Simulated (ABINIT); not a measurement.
# CsCdF3 (Pm-3m): a self-consistent loop beyond G0W0, cycle by cycle, part 2 of 2

Aim: iterate the self-energy on CsCdF3 (Pm-3m) and follow the gap from cycle to cycle.

ABINIT 10.8.3; LDA and many-body steps on it, plane waves. Known limits of the many-body steps: not at the basis limit; d shell near the gap, gap tends to lie low; no spin-orbit coupling; coarse k mesh.

So far. Step 10 (evGW, cycle 1): Against G0W0 in ABINIT (2×2×2 mesh, 84 bands, screening to 106.1 eV, Godby-Needs plasmon pole), the gap moves by +1.310 eV. Step 13 (evGW, cycle 2): Against the cycle before, the gap moves by +0.135 eV.

## Step 16: evGW, cycle 3

This step: evGW on LDA, plane waves, norm-conserving pseudopotentials.

run.abi reads:

```
acell 3*1.0 Angstrom
rprim 
  4.486810680000 0.000000000000 0.000000000000
  0.000000000000 4.486810680000 0.000000000000
  0.000000000000 0.000000000000 4.486810680000
ntypat 3
znucl 55 48 9
natom 5
typat 1 2 3 3 3
xred 
  0.000000000000 0.000000000000 0.000000000000
  0.500000000000 0.500000000000 0.500000000000
  0.000000000000 0.500000000000 0.500000000000
  0.500000000000 0.000000000000 0.500000000000
  0.500000000000 0.500000000000 0.000000000000
pp_dirpath "pseudos"
pseudos "Cs.upf, Cd.upf, F.upf"
ecut 47
ngkpt 2 2 2
nshiftk 1
shiftk 0 0 0
kptopt 1
chksymbreak 0
istwfk *1
occopt 1
irdwfk 1
optdriver 4
nband 84
gwcalctyp 10
ecutsigx 47
symsigma 1
nkptgw 4
kptgw 
  0.0000000000 0.0000000000 0.0000000000
  0.5000000000 0.0000000000 0.0000000000
  0.5000000000 0.5000000000 0.0000000000
  0.5000000000 0.5000000000 0.5000000000
bdgw 
  9 45
  9 45
  9 45
  9 45
ecuteps 3.9
irdscr 1
ppmodel 1
irdqps 1
indata_prefix "in"
outdata_prefix "out"
tmpdata_prefix "tmp"
```

On the command line:

```sh
$ OMP_NUM_THREADS=1 mpirun -n 8 abinit run.abi > log
```

Wall time 31 s (8 MPI ranks of Arm Neoverse V2, shared host); peak memory 5.2 GiB; 4.2 min of CPU time.

This step gave:

```
quasiparticle gap on the mesh                         : 7.8 eV
gap of the density functional on the mesh             : 3.083 eV
k of the valence top                                  : 0.5, 0.5, 0
k of the conduction bottom                            : 0, 0, 0
least direct quasiparticle gap on the computed points : 9.273 eV
```

Against the cycle before, the gap moves by +0.020 eV.

## Step 17: Screening, 2×2×2 mesh, 84 bands, screening to 106.1 eV

This step: RPA screening on LDA, plane waves, norm-conserving pseudopotentials.

Edit run.abi of step 16 so:

```diff
@@ -26,22 +26,13 @@
 irdwfk 1
-optdriver 4
+optdriver 3
 nband 84
+ecuteps 3.9
+inclvkb 2
+awtr 1
+symchi 1
 gwcalctyp 10
-ecutsigx 47
-symsigma 1
-nkptgw 4
-kptgw 
-  0.0000000000 0.0000000000 0.0000000000
-  0.5000000000 0.0000000000 0.0000000000
-  0.5000000000 0.5000000000 0.0000000000
-  0.5000000000 0.5000000000 0.5000000000
-bdgw 
-  9 45
-  9 45
-  9 45
-  9 45
-ecuteps 3.9
-irdscr 1
-ppmodel 1
-irdqps 1
+mbpt_sciss 5.018 eV
+nqptdm 1
+qptdm 
+  0 0 0
 indata_prefix "in"
```

The job ended after 9.2 s (8 MPI ranks; peak memory 2 GiB; 73 s of CPU time).

Numbers from this step:

* ε∞ with local fields, on this mesh, along the program's q direction: 2.171
* the same without local fields: 2.310
* plasma frequency: 27.63 eV
* plane waves in the screening matrix: 251

This screening uses the functional's bands under a rigid shift, the mean opening of the cycle before.

## Step 18: Screening, 2×2×2 mesh, 84 bands, screening to 106.1 eV

This step: RPA screening on LDA from quasiparticle energies, plane waves, norm-conserving pseudopotentials.

Edit run.abi of step 17 so:

```diff
@@ -32,7 +32,9 @@
 symchi 1
+irdqps 1
 gwcalctyp 10
-mbpt_sciss 5.018 eV
-nqptdm 1
+nqptdm 3
 qptdm 
-  0 0 0
+  0.5000000000 0.0000000000 0.0000000000
+  0.5000000000 0.5000000000 0.0000000000
+  0.5000000000 0.5000000000 0.5000000000
 indata_prefix "in"
```

mrgscr.stdin reads:

```
2
merged
q0_SCR
out_SCR
1
```

On the command line:

```sh
$ OMP_NUM_THREADS=1 mpirun -n 8 abinit run.abi > log; mrgscr < mrgscr.stdin
```

Run time: 5.2 s. Hardware: 8 MPI ranks; peak memory 1.1 GiB.

This step gave:

```yaml
plasma_frequency: 27.63 eV
plane_waves_in_the_screening_matrix: 251
```

This screening reads the quasiparticle levels of the cycle before.

## Step 19: evGW, cycle 4

This step: evGW on LDA, plane waves, norm-conserving pseudopotentials.

Edit run.abi of step 18 so:

```diff
@@ -26,12 +26,10 @@
 irdwfk 1
-optdriver 3
+optdriver 4
 nband 84
-ecuteps 3.9
-inclvkb 2
-awtr 1
-symchi 1
-irdqps 1
 gwcalctyp 10
-nqptdm 3
-qptdm 
+ecutsigx 47
+symsigma 1
+nkptgw 4
+kptgw 
+  0.0000000000 0.0000000000 0.0000000000
   0.5000000000 0.0000000000 0.0000000000
@@ -39,2 +37,11 @@
   0.5000000000 0.5000000000 0.5000000000
+bdgw 
+  9 45
+  9 45
+  9 45
+  9 45
+ecuteps 3.9
+irdscr 1
+ppmodel 1
+irdqps 1
 indata_prefix "in"
```

On the command line:

```sh
$ OMP_NUM_THREADS=1 mpirun -n 8 abinit run.abi > log
```

The job ended after 31 s (8 MPI ranks; peak memory 5.2 GiB; 4.2 min of CPU time).

This step gave:

- quasiparticle gap on the mesh: 7.802 eV
- gap of the density functional on the mesh: 3.083 eV
- k of the valence top: 0.5, 0.5, 0
- k of the conduction bottom: 0, 0, 0
- least direct quasiparticle gap on the computed points: 9.275 eV

Against the cycle before, the gap moves by +0.002 eV.

## Step 20: The runs together

Times are wall times on 8 MPI ranks of Arm Neoverse V2, shared host, good to a factor of about two. A run's time includes the screening step that it read.

| run | mesh | bands | screening cutoff (eV) | DFT gap (eV) | gap on the mesh (eV) | direct (eV) | ε∞ used | time |
| --- | --- | --- | --- | --- | --- | --- | --- | --- |
| G0W0 | 2×2×2 | 84 | 106.1 | 3.083 | 6.335 | 7.631 | 2.70 | 16 s |
| evGW0, cycle 1 | 2×2×2 | 84 | 106.1 | 3.083 | 6.944 | 8.324 | 2.70 | 42 s |
| evGW0, cycle 2 | 2×2×2 | 84 | 106.1 | 3.083 | 6.821 | 8.192 | 2.70 | 42 s |
| evGW0, cycle 3 | 2×2×2 | 84 | 106.1 | 3.083 | 6.821 | 8.191 | 2.70 | 43 s |
| evGW, cycle 1 | 2×2×2 | 84 | 106.1 | 3.083 | 7.645 | 9.105 | 2.25 | 46 s |
| evGW, cycle 2 | 2×2×2 | 84 | 106.1 | 3.083 | 7.780 | 9.251 | 2.18 | 47 s |
| evGW, cycle 3 | 2×2×2 | 84 | 106.1 | 3.083 | 7.800 | 9.273 | 2.17 | 45 s |
| evGW, cycle 4 | 2×2×2 | 84 | 106.1 | 3.083 | 7.802 | 9.275 | 2.17 | 46 s |

## Step 21: What came out

```
G0W0           : 6.335 eV
evGW0, cycle 1 : 6.944 eV
evGW0, cycle 2 : 6.821 eV
evGW0, cycle 3 : 6.821 eV
evGW, cycle 1  : 7.645 eV
evGW, cycle 2  : 7.780 eV
evGW, cycle 3  : 7.800 eV
evGW, cycle 4  : 7.802 eV
known limits   : not at the basis limit; d shell near the gap, gap tends to lie low; no spin-orbit coupling; coarse k mesh
```

What this shows: Only the bands that the input lists are updated; the others, empty or deep, keep the functional's energies or take a rigid shift. The evGW loop starts from the last levels of evGW0, so its cycles and time come on top of those. evGW0 ends at 6.82 eV, +0.49 eV from G0W0, after 3 cycles that took 93 s beside the first screening; the last moved the gap by 0.000 eV. evGW ends at 7.80 eV, +1.47 eV from G0W0, after 4 cycles that took 3 min beside the first screening; the last moved the gap by 0.002 eV. The first cycle of evGW0 takes the full correction, without the factor Z, so it overshoots the one-shot value. Bands and cutoff are finite, so the gap is not at the basis limit. The miss can reach some tenths of an eV and take either sign; the mesh is an error of its own. The 2×2×2 mesh is coarse for this cell, which bears on the long-range parts of exchange and screening. This is the ideal cubic cell; many perovskites, halides above all, are cubic only on average, and local tilts or off-centring can widen the gap. In the updated screening the q = 0 part is built from Kohn-Sham bands under a rigid shift, the other q from the quasiparticle levels. A d shell, filled or nearly so, lies near the gap. One-shot GW converges very slowly in bands there, not always from below, and on a semilocal start the gap tends to come out low; starts rich in exact exchange can overshoot instead. The many-body steps are scalar-relativistic: spin-orbit coupling is not in them.

[Paths, hosts, dates, memory and timing lines, banners, echoed tables and standing remarks are left out of the program output.]

[Logs are printed without paths, hosts, clocks, repeated set-up lines and the standing remarks that a program may print on its own settings, such as how far it seeks lower states.]

[Runs of the session that timed out or met a known fault of the program may be left out.]

[Hosts, paths, dates, database ids (printed as entryN), source tags and the programs' standing remarks are cut or masked in the printed files.]

[G0W0 gaps are taken among the corrected bands and points alone; a level outside them can change the order at an edge.]

[Where the unnamed code stands beside ABINIT at settings called matched, ABINIT's density can come from a denser mesh and the files from another edition; pairs whose starting gaps differed by over 0.03 eV were left out, so agreement reads better than it is.]
